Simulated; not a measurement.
# Optical response of a layer of SrBiClO2 (model structure), part 2 of 2

A sheet has no bulk dielectric constant, so the results for SrBiClO2 (model structure) are given per area. The cell was made here by substitution or stacking, whether or not such a phase is known.

DFT, PBE, plane-wave PAW, default files, scalar-relativistic, independent-particle optical response without local fields.

So far: Set-up; Relaxation.

## (3) Ground state and bands

First the ground state: is it a metal or has it a gap?

This step: DFT, PBE, plane-wave PAW, default files, scalar-relativistic, ground state.

Input file input.yaml:

```yaml
crystal:
  lattice:
    - [5.6567740252, 1.01e-08, 0.0]
    - [8.4851610328, 2.8283870277, 0.0]
    - [0.0, 0.0, 32.0541991344]
  atoms:
    - { symbol: Bi, position: [0.0, 0.0, 0.2541370684] }
    - { symbol: Sr, position: [0.5, 0.0, 0.3326709727] }
    - { symbol: Cl, position: [0.0, 0.0, 0.3702543255] }
    - { symbol: O, position: [0.5, 0.5, 0.2830720502] }
    - { symbol: O, position: [0.0, 0.5, 0.2830720502] }
  periodic: [true, true, false]
kpoints:
  mp_grid: { grid: [15, 15, 1] }
  band_path:
    path:
      - [0.0, 0.5, 0.0]
      - [0.0, 0.0, 0.0]
      - [-0.5, -0.5, 0.0]
      - [0.0, 0.5, 0.0]
    npoints: 20
scf:
  occupations: { method: fermi_dirac, width: 0.05 }
  n_extra_bands: 9
hamiltonian:
  xc: pbe
  pseudopotentials: { kind: paw }
output:
  forces: true
  stress: true
  populations: true
  write_bands: true
  write_density: true
  write_potential: true
  elf: true
  volumetric_format: npy
```

The run is started by

```
dft run input.yaml --threads 4 --pin off --max-ram 8192MiB --backend cpu --events-out ev --progress --plain --runs-dir out
```

Numbers of over 12 decimals in the logs are rounded to 6 here.

The log of the run:

```text
[...]
Crystal: 5 atoms, lattice volume = 512.853 Å³
Basis set: ecut = 420 eV, 10043 PW (Γ), FFT grids on a1−a2, 2a1−a2, a3, exchange–correlation on 54×54×432 points (8 copies of the dense FFT grid, shifted against one another)
Bands: 31, of which v1, the nominal top of the filled ones, is band 22 counted from 1 (21 counted from 0)
Symmetry: 8 space group operations
[...]
k-points: 36 of 225
[...]
SCF iter   1: F=—  HF=-18159.747060 eV  |F-HF|=—  |Δ(HF+E_count)|=         —  Δρ=1.10e-3  dr2=1.79e-2  ethr=1.77e-3  ⟨swp⟩=15.5  Hψ=9872  notcnv=0  defer=33
[...]
SCF iter   8: F=-18159.747501 eV  HF=-18159.747501 eV  |F-HF|=2.19e-8  |Δ(HF+E_count)|=   7.53e-8  Δρ=1.91e-6  dr2=1.47e-8  ethr=2.27e-10  ⟨swp⟩=30.5  Hψ=14436  notcnv=0
SCF 1 converged in 8 iterations: F = -18159.747501 eV  dr2 = 1.47e-8
[...]
NSCF: frozen V_eff on 61 k-points
WARN: The output density's exchange-correlation potential varies sharply where the density is thin. Do not read a vacuum level from v_tot or v_xc, or from such a field of the output density. On a cell that repeats whose density bears no net charge and no dipole along the vacuum's axis use v_es (v_loc + v_h of the components); under efield.dipole_correction with no amplitude use v_es + v_field, which holds any externa [...]
SCF converged after 8 iterations
Free energy (F): -18159.747501 eV
[...]
Internal energy: -18159.747500 eV  (E = F + TS)
E sigma→0 (E₀):  -18159.747501 eV
Entropy (-TS):   -0.000001 eV (-0.000 meV/atom)
Fermi energy:    -4.739755 eV
[...]
--- Forces (eV/Å), atoms counted from 1 ---
  atom   1  Bi     0.00000000    -0.00000000    -0.00121601
  atom   2  Sr     0.00000000     0.00000000     0.00021758
  atom   3  Cl     0.00000000     0.00000000    -0.00082580
  atom   4  O     -0.00000000     0.00000000     0.00088861
  atom   5  O      0.00000000     0.00000000     0.00088861
  max |Σ_I F_I| component: 4.70e-5 eV/Å
--- 2D stress c σ (N/m, compression-positive) ---
        0.032136      -0.000000       0.000000
       -0.000000       0.032136       0.000000
        0.000000       0.000000       0.000000
  P = ½ c Tr σ = 0.0321 N/m
--- Band table (eV; the first three rows and the last of 36) ---
  k-point 0: bands = [... 18 lower, -6.6138, -5.9752, -5.9752, -5.7844, -4.2526, -1.5244, -0.6551, 0.0134, ... 5 higher]
  k-point 1: bands = [... 18 lower, -6.6133, -6.1454, -5.9547, -5.7204, -4.0487, -1.4553, -0.6142, 0.0594, ... 5 higher]
  k-point 2: bands = [... 18 lower, -6.6533, -6.4209, -5.8970, -5.7071, -3.5039, -1.3005, -0.6506, -0.0476, ... 5 higher]
  k-point 35: bands = [... 18 lower, -6.6319, -6.5531, -6.4484, -5.7572, -2.1543, -1.4747, 0.4809, 0.8587, ... 5 higher]
  the weakly bound empty levels are not read free of the cell's end (no_gap_told)
--- Löwdin populations: 5 sites ---
  site symbol       q [e]
     0     Bi     13.7332
     1     Sr      8.3156
     2     Cl      7.7141
     3      O      6.9428
     4      O      6.9428
  spilling = 0.007989 (of n_electrons = 44.000000)
```

The job ended after 14 s (4 threads of AMD EPYC 9R45, shared host; peak memory 1.3 GiB).

This step gave:

- free energy: -18159.7475 eV
- Fermi energy: -4.740 eV
- gap by band count: 1.045 eV
- electrons: 44
- symmetry operations: 8
- gap on the path: 1.026 eV
- least direct gap on the path: 1.532 eV

There is a gap, 1.03 eV on the path, so no carriers' term is needed.

The electronic bands at the labelled points (eV, zero at the Fermi level; v1 is the highest filled band, c1 the lowest empty one):

| point | v4 | v3 | v2 | v1 | c1 | c2 | c3 | c4 |
| --- | --- | --- | --- | --- | --- | --- | --- | --- |
| M | -2.56 | -1.66 | -1.42 | -0.54 | 3.27 | 3.27 | 5.23 | 5.88 |
| halfway | -2.04 | -1.85 | -1.22 | -0.99 | 2.63 | 3.20 | 4.32 | 4.57 |
| Γ | -1.87 | -1.24 | -1.24 | -1.04 | 0.49 | 3.21 | 4.08 | 4.75 |
| halfway | -1.96 | -1.58 | -1.51 | -0.97 | 1.75 | 3.27 | 3.99 | 4.79 |
| X | -1.93 | -1.80 | -1.72 | -1.02 | 2.57 | 3.31 | 5.40 | 5.48 |
| halfway | -2.27 | -1.68 | -1.51 | -1.03 | 2.86 | 4.02 | 4.19 | 5.89 |
| M | -2.56 | -1.66 | -1.42 | -0.54 | 3.27 | 3.27 | 5.23 | 5.88 |

ELF in the ca plane at fractional y = 0.000, with atoms of Bi and Sr and Cl within 0.2 Å of it. It is the smooth field of the valence electrons, not physical close to the nuclei.

Values, 8 rows by 16 columns, each cell a mean:
```
0.00 0.00 0.03 0.37 0.76 0.55 0.24 0.22 0.19 0.79 0.78 0.66 0.13 0.01 0.00 0.00
0.00 0.00 0.01 0.12 0.45 0.49 0.27 0.10 0.06 0.44 0.70 0.40 0.06 0.00 0.00 0.00
0.00 0.00 0.00 0.01 0.05 0.08 0.06 0.06 0.41 0.44 0.12 0.06 0.01 0.00 0.00 0.00
0.00 0.00 0.00 0.00 0.00 0.00 0.01 0.13 0.66 0.69 0.19 0.00 0.00 0.00 0.00 0.00
0.00 0.00 0.00 0.00 0.00 0.01 0.02 0.10 0.70 0.73 0.15 0.00 0.00 0.00 0.00 0.00
0.00 0.00 0.00 0.01 0.10 0.15 0.09 0.06 0.26 0.30 0.21 0.12 0.01 0.00 0.00 0.00
0.00 0.00 0.01 0.17 0.56 0.55 0.32 0.13 0.08 0.59 0.79 0.48 0.08 0.00 0.00 0.00
0.00 0.00 0.03 0.41 0.78 0.52 0.20 0.24 0.22 0.78 0.71 0.69 0.15 0.01 0.00 0.00
```
Atoms in or near the plane, at fractional coordinates: Bi at (0.25, 0.00), Sr at (0.33, 0.50), Cl at (0.37, 0.00).

Valence density in the ca plane at fractional y = 0.000, with atoms of Bi and Sr and Cl within 0.2 Å of it. It is the smooth field of the valence electrons, not physical close to the nuclei.

Ten steps, logarithmic in the rise over the least value, from '0' (0.0 e/Å³) to '9' (7.4 e/Å³), each cell a mean:
```
00000000013689974211256666420000000000000000
00000000012478763211245665310000000000000000
00000000001344432111123443210000000000000000
00000000000122222111122221100000000000000000
00000000000001111123443110000000000000000000
00000000000000011246765310000000000000000000
00000000000000001257776410000000000000000000
00000000000000001367677410000000000000000000
00000000000000001257776310000000000000000000
00000000000000111135654210000000000000000000
00000000000011111112322111000000000000000000
00000000001223322111122332100000000000000000
00000000012356643111134554210000000000000000
00000000013589874211246666420000000000000000
00000000023699985211356556521000000000000000
```
Atoms in or near the plane, at fractional coordinates: Bi at (0.25, 0.00), Sr at (0.33, 0.50), Cl at (0.37, 0.00).

## (4) Spectrum

The spectrum is a sum over vertical transitions between filled and empty bands at the fixed density, so many empty bands are needed.

This step: DFT, PBE, plane-wave PAW, default files, scalar-relativistic, independent-particle optical response without local fields.

input.yaml, the sections that differ from step 3:

```yaml
kpoints:
  mp_grid: { grid: [15, 15, 1] }
scf:
  occupations: { method: fixed }
output:
  optics:
    e_range: [0, 20]
    de: 0.05
    sigma: 0.1
    nscf_kmesh: { grid: [20, 20, 1] }
    bands: { spectra_wanted_up_to: 20 }
# crystal, hamiltonian: as in step 3
```

The log of the run:

```text
[...]
Crystal: 5 atoms, lattice volume = 512.853 Å³
Basis set: ecut = 420 eV, 10043 PW (Γ), FFT grids on a1−a2, 2a1−a2, a3
Bands: 27, of which v1, the nominal top of the filled ones, is band 22 counted from 1 (21 counted from 0)
Symmetry: 8 space group operations
[...]
k-points: 36 of 225
[...]
SCF iter   1: F=—  HF=-18159.745994 eV  |F-HF|=—  |Δ(HF+E_count)|=         —  Δρ=1.14e-3  dr2=1.87e-2  ethr=1.77e-3  ⟨swp⟩=7.1  Hψ=5188  notcnv=0  defer=106
[...]
SCF iter  11: F=-18159.747575 eV  HF=-18159.747575 eV  |F-HF|=5.09e-11  |Δ(HF+E_count)|=  5.82e-11  Δρ=2.96e-8  dr2=7.52e-12  ethr=1.00e-12  ⟨swp⟩=22.5  Hψ=7354  notcnv=0
SCF 1 converged in 11 iterations: F = -18159.747575 eV  dr2 = 7.52e-12
[...]
output.optics: what the bands over the 167 summed would add to eps1, eps2 and the energy-loss function is held between a lower and an upper bound (5 Lanczos steps). eps1, eps2 and their loss function (loss_summed_bands) are given on every row as the summed bands alone make them. Along an axis, on a row where the two bounds hold the loss function to about 1 % of the greater of itself and 0.5 % of |1/eps|, its cell (loss_completed) is given, with the completed eps1 and eps2 that it is formed of (a cell that is left empty reads nan in the table and null in the record). The two bounds hold it so along every axis on all 401 rows up to 20.000 eV. [rest of the remark cut]
SCF converged after 11 iterations
Free energy (F): -18159.747575 eV
[...]
Internal energy: -18159.747575 eV  (E = F + TS)
E sigma→0 (E₀):  -18159.747575 eV
Fermi energy:    -5.297952 eV
[...]
--- Band table (eV; the first three rows and the last of 36) ---
  k-point 0: bands = [... 18 lower, -6.6140, -5.9753, -5.9753, -5.7845, -4.2528, -1.5284 (-1.5664°), -0.6824, 0.0139, ... 1 higher]
  k-point 1: bands = [... 18 lower, -6.6135, -6.1456, -5.9548, -5.7205, -4.0490, -1.4589 (-1.4930°), -0.6403, 0.0579, ... 1 higher]
  k-point 2: bands = [... 18 lower, -6.6534, -6.4210, -5.8971, -5.7072, -3.5041, -1.3022 (-1.3178°), -0.6662, -0.0633, ... 1 higher]
  k-point 35: bands = [... 18 lower, -6.6321, -6.5532, -6.4486, -5.7573, -2.1546, -1.4748, 0.4780 (0.4510°), 0.8576, ... 1 higher]
  ° read free of the cell's end (the report's vacuum.weakly_bound_levels)
```

Elapsed: 2.7 min, on 4 threads; peak memory 3.8 GiB.

Numbers from this step:

- static polarisability along x: 2.170 Å
- onset (0.5 % absorbance, or the direct gap if higher): 1.681 eV
- strongest absorbance peak: 9.104 eV
- peak absorbance: 13.39 %
- least direct gap on the mesh: 1.532 eV
- bands summed: 167
- spectra valid up to: 28.31 eV
- program's estimate of the k-sum error in Im epsilon: 0.51 %
- electrons in the f-sum: 33.77

The absorbance of the free sheet, E ∥ x or y has structure finer than the step of the table below, so its rows give means over 0.5 eV, whole bins alone (the curve runs from 0 to 20 eV). Peaks (eV: height): 4.40: 7.40, 4.75: 7.34, 5.55: 11.1, 7.60: 10.3, 9.10: 13.4, 14.35: 8.83, 17.45: 6.63.

Table of absorbance of the free sheet, E ∥ x or y by photon energy; means over each step:

| photon energy (eV) | absorbance of the free sheet, E ∥ x or y (%) |
| --- | --- |
| 1.0 | 0 |
| 1.5 | 0.188 |
| 2.0 | 0.876 |
| 2.5 | 0.745 |
| 3.0 | 0.623 |
| 3.5 | 1.17 |
| 4.0 | 4.18 |
| 4.5 | 6.57 |
| 5.0 | 6.92 |
| 5.5 | 10.1 |
| 6.0 | 9.33 |
| 6.5 | 8.41 |
| 7.0 | 8.04 |
| 7.5 | 8.90 |
| 8.0 | 9.32 |
| 8.5 | 9.36 |
| 9.0 | 11.2 |
| 9.5 | 9.80 |
| 10.0 | 8.04 |
| 10.5 | 7.34 |
| 11.0 | 5.83 |
| 11.5 | 5.83 |
| 12.0 | 5.46 |
| 12.5 | 6.08 |
| 13.0 | 5.93 |
| 13.5 | 6.47 |
| 14.0 | 7.52 |
| 14.5 | 7.82 |
| 15.0 | 6.76 |
| 15.5 | 5.97 |
| 16.0 | 5.21 |
| 16.5 | 5.39 |
| 17.0 | 5.91 |
| 17.5 | 6.33 |
| 18.0 | 5.75 |
| 18.5 | 4.45 |
| 19.0 | 3.72 |
| 19.5 | 3.62 |

The Im polarisability per area, E ∥ x or y has structure finer than the step of the table below, so its rows give means over 0.5 eV, whole bins alone (the curve runs from 0 to 20 eV). Peaks (eV: height): 1.85: 0.825, 4.40: 2.86, 4.70: 2.63, 5.55: 3.56, 7.60: 2.37, 9.10: 2.68.

Table of Im polarisability per area, E ∥ x or y by photon energy; means over each step:

| photon energy (eV) | Im polarisability per area, E ∥ x or y (Å) |
| --- | --- |
| 1.0 | 0 |
| 1.5 | 0.179 |
| 2.0 | 0.700 |
| 2.5 | 0.475 |
| 3.0 | 0.330 |
| 3.5 | 0.524 |
| 4.0 | 1.72 |
| 4.5 | 2.46 |
| 5.0 | 2.34 |
| 5.5 | 3.22 |
| 6.0 | 2.71 |
| 6.5 | 2.22 |
| 7.0 | 1.97 |
| 7.5 | 2.05 |
| 8.0 | 2.02 |
| 8.5 | 1.91 |
| 9.0 | 2.22 |
| 9.5 | 1.81 |
| 10.0 | 1.38 |
| 10.5 | 1.19 |
| 11.0 | 0.885 |
| 11.5 | 0.846 |
| 12.0 | 0.757 |
| 12.5 | 0.814 |
| 13.0 | 0.762 |
| 13.5 | 0.807 |
| 14.0 | 0.914 |
| 14.5 | 0.922 |
| 15.0 | 0.763 |
| 15.5 | 0.644 |
| 16.0 | 0.540 |
| 16.5 | 0.542 |
| 17.0 | 0.580 |
| 17.5 | 0.607 |
| 18.0 | 0.533 |
| 18.5 | 0.396 |
| 19.0 | 0.319 |
| 19.5 | 0.303 |

Table of Re polarisability per area, E ∥ x or y by photon energy:

| photon energy (eV) | Re polarisability per area, E ∥ x or y (Å) |
| --- | --- |
| 0.0 | 2.17 |
| 0.5 | 2.20 |
| 1.0 | 2.30 |
| 1.5 | 2.70 |
| 2.0 | 2.26 |
| 2.5 | 2.20 |
| 3.0 | 2.44 |
| 3.5 | 3.21 |
| 4.0 | 3.01 |
| 4.5 | 2.06 |
| 5.0 | 2.59 |
| 5.5 | 1.93 |
| 6.0 | 0.415 |
| 6.5 | 0.616 |
| 7.0 | 0.0582 |
| 7.5 | 0.832 |
| 8.0 | 0.537 |
| 8.5 | 0.221 |
| 9.0 | 0.456 |
| 9.5 | -0.670 |
| 10.0 | -0.540 |
| 10.5 | -0.422 |
| 11.0 | -0.504 |
| 11.5 | -0.331 |
| 12.0 | -0.223 |
| 12.5 | -0.164 |
| 13.0 | -0.138 |
| 13.5 | -0.178 |
| 14.0 | -0.00148 |
| 14.5 | -0.400 |
| 15.0 | -0.501 |
| 15.5 | -0.387 |
| 16.0 | -0.333 |
| 16.5 | -0.215 |
| 17.0 | -0.169 |
| 17.5 | -0.286 |
| 18.0 | -0.324 |
| 18.5 | -0.332 |
| 19.0 | -0.233 |
| 19.5 | -0.117 |
| 20.0 | -0.0190 |

## (5) Static response with local fields

Perturbation theory gives the static response with local fields and the functional's kernel, and it needs no empty bands.

This step: DFT, PBE, plane-wave PAW, default files, scalar-relativistic, static field response by perturbation theory with local fields.

Edit input.yaml of step 4 so:

```diff
@@ -19,8 +19,2 @@
   pseudopotentials: { kind: paw }
-output:
-  optics:
-    e_range: [0, 20]
-    de: 0.05
-    sigma: 0.1
-    nscf_kmesh: { grid: [20, 20, 1] }
-    bands: { spectra_wanted_up_to: 20 }
+dielectric: {}
```

The log of the run:

```text
[...]
Crystal: 5 atoms, lattice volume = 512.853 Å³
Basis set: ecut = 420 eV, 10043 PW (Γ), exchange–correlation on 120×120×432 points (8 copies of the dense FFT grid, shifted against one another)
Bands: 27, of which v1, the nominal top of the filled ones, is band 22 counted from 1 (21 counted from 0)
Symmetry: 8 space group operations
k-points: 64 of 225 (irreducible under 2 space group operations, time reversal used)
[...]
SCF iter   1: F=—  HF=-18159.745940 eV  |F-HF|=—  |Δ(HF+E_count)|=         —  Δρ=1.15e-3  dr2=1.90e-2  ethr=1.77e-3  ⟨swp⟩=7.1  Hψ=9234  notcnv=0  defer=189
[...]
SCF iter  10: F=-18159.747501 eV  HF=-18159.747501 eV  |F-HF|=1.38e-10  |Δ(HF+E_count)|=   1.95e-9  Δρ=7.08e-8  dr2=2.14e-11  ethr=1.00e-12  ⟨swp⟩=23.5  Hψ=14419  notcnv=0
SCF 1 converged in 10 iterations: F = -18159.747501 eV  dr2 = 2.14e-11
[...]
DFPT response loops at Γ: preconditioner auto → none (the input reference at scf.mixing.eps_inf says where Resta's filter doesn't serve); β = 0.50; Broyden in place of MSR1
── the response to a field inside a basis, on 16×16×1 k-points: an SCF that follows is theirs, and a resumed run solves both again ──
Bands: 23, of which v1, the nominal top of the filled ones, is band 22 counted from 1 (21 counted from 0)
k-points: 72 of 256 (irreducible under 4 space group operations)
[...]
Eigensolver: Dense (72 Hₖ)
SCF iter   1: F=—  HF=-18159.732231 eV  |F-HF|=—  |Δ(HF+E_count)|=         —  Δρ=1.06e-4  dr2=1.60e-5  ethr=1.00e-1
[...]
SCF iter   4: F=-18159.732233 eV  HF=-18159.732233 eV  |F-HF|=5.84e-9  |Δ(HF+E_count)|=   1.43e-7  Δρ=4.93e-6  dr2=9.40e-8  ethr=8.36e-9
SCF 1 converged in 4 iterations: F = -18159.732233 eV  dr2 = 9.40e-8
[...]
SCF converged after 10 iterations
Free energy (F): -18159.747501 eV
[...]
Internal energy: -18159.747501 eV  (E = F + TS)
E sigma→0 (E₀):  -18159.747501 eV
Fermi energy:    -5.297851 eV
[...]
--- Band table (eV; the first three rows and the last of 64) ---
  k-point 0: bands = [... 18 lower, -6.6138, -5.9752, -5.9752, -5.7844, -4.2525, -1.5260 (-1.5620°), -0.6601, 0.0133, ... 1 higher]
  k-point 1: bands = [... 18 lower, -6.6134, -6.1455, -5.9547, -5.7204, -4.0487, -1.4568 (-1.4890°), -0.6190, 0.0589, ... 1 higher]
  k-point 2: bands = [... 18 lower, -6.6533, -6.4209, -5.8970, -5.7071, -3.5039, -1.3014 (-1.3161°), -0.6536, -0.0508, ... 1 higher]
  k-point 63: bands = [... 18 lower, -6.7651, -6.6017, -5.8953, -5.7900, -2.2915 (-2.2914°), -1.5311 (-1.5311°), -0.3536, -0.2046, ... 1 higher]
  ° read free of the cell's end (the report's vacuum.weakly_bound_levels)
--- Dielectric response (ions clamped): 3 representative field directions + reference, inside a basis on a mesh of 256 k-points (Σ response iterations 18) ---
  ε∞ (high-frequency dielectric tensor):
        1.784344    -0.000000    -0.000000
       -0.000000     1.784344     0.000000
       -0.000000     0.000000     1.159322
  α∞ (the layer's polarisability for a field applied outside it; Å, Gaussian; ε∞ is over the cell's 32.054 Å):
        2.000699    -0.000000    -0.000000
       -0.000000     2.000699     0.000000
       -0.000000     0.000000     0.406398
  Born effective charges Z* (e; rows j = field, columns β = displacement):
    site 0:
         4.81430   -0.00000   -0.00000
        -0.00000    4.81430    0.00000
         0.00000   -0.00000    0.32460
    site 1:
         2.48618   -0.00000   -0.00000
        -0.00000    2.48618   -0.00000
         0.00000   -0.00000    0.68310
    site 2:
        -1.35121    0.00000   -0.00000
         0.00000   -1.35121   -0.00000
        -0.00000    0.00000   -0.35102
    site 3:
        -2.97464   -1.43883   -0.00000
        -1.43883   -2.97464   -0.00000
         0.00000   -0.00000   -0.32834
    site 4:
        -2.97464    1.43883    0.00000
         1.43883   -2.97464    0.00000
        -0.00000    0.00000   -0.32834
  Z* charge neutrality: 1.589e-3 e pre-enforcement
  solved inside a basis spanned on kpoints, on 16×16×1 k-points, its susceptibility summed on 22×16×1: ε∞ is read to err by 5.4e-3, Z* by 2.7e-2 e (field_mesh: kpoints solves on kpoints); Z* is corrected for what the basis lacks
```

Elapsed: 1.7 min, on 4 threads; peak memory 4.8 GiB; 6.5 min of CPU time.

Numbers from this step:

| Quantity | Value |
| --- | --- |
| static polarisability along x | 2.001 Å |

Polarisability per area with local fields (Å):

```
2.00 0.00 0.00
0.00 2.00 0.00
0.00 0.00 0.41
```

Diagonal elements. Born, by row:

| atom | Z*xx (e) | Z*yy (e) | Z*zz (e) |
| --- | --- | --- | --- |
| Bi1 | 4.814 | 4.814 | 0.325 |
| Sr2 | 2.486 | 2.486 | 0.683 |
| Cl3 | -1.351 | -1.351 | -0.351 |
| O4 | -2.975 | -2.975 | -0.328 |
| O5 | -2.975 | -2.975 | -0.328 |

The principal values of the polarisability per area with local fields are 0.41, 2.00 and 2.00 Å.

## (6) Outcome

- gap on the path: 1.03 eV
- least direct gap on the path: 1.53 eV
- static polarisability along x: 2.17 Å
- onset (0.5 % absorbance, or the direct gap if higher): 1.68 eV
- strongest absorbance peak: 9.10 eV
- peak absorbance: 13.4 %
- static polarisability along x (static response with local fields): 2.00 Å

At this level (PBE, independent particles) the SrBiClO2 sheet has a static in-plane polarisability of 2.17 Å (2.00 Å with local fields) and absorbs 0.8 % of green light at normal incidence. The gap is indirect (1.03 eV), so absorption without phonons can begin only at the direct gap of 1.53 eV. In the base run the highest peak of the absorbance is 13.4 % of normally incident light, at 9.10 eV (E ∥ x, up to 20 eV). With local fields and the functional's kernel the static response is 2.00 against 2.17 for independent particles (-8 %). In the base spectrum excitons and phonon-assisted transitions are missing, and so are local fields; PBE gaps are as a rule too small, which pulls the onset down and the polarisability up, while the missing spin-orbit coupling works the other way with such heavy atoms. In the base run ε includes the program's bounded estimate of what the bands above those summed add. Spin-orbit coupling is left out although heavy atoms are present. In the base run the cell is 32.1 Å high, and the in-plane polarisability is (ε − 1) times that height over 4π; a run in another cell uses its own height.

[Logs are printed without paths, hosts, clocks, repeated set-up lines and the standing remarks that a program may print on its own settings, such as how far it seeks lower states.]

[Hosts, paths, dates, database ids (printed as entryN), source tags and the programs' standing remarks are cut or masked in the printed files.]
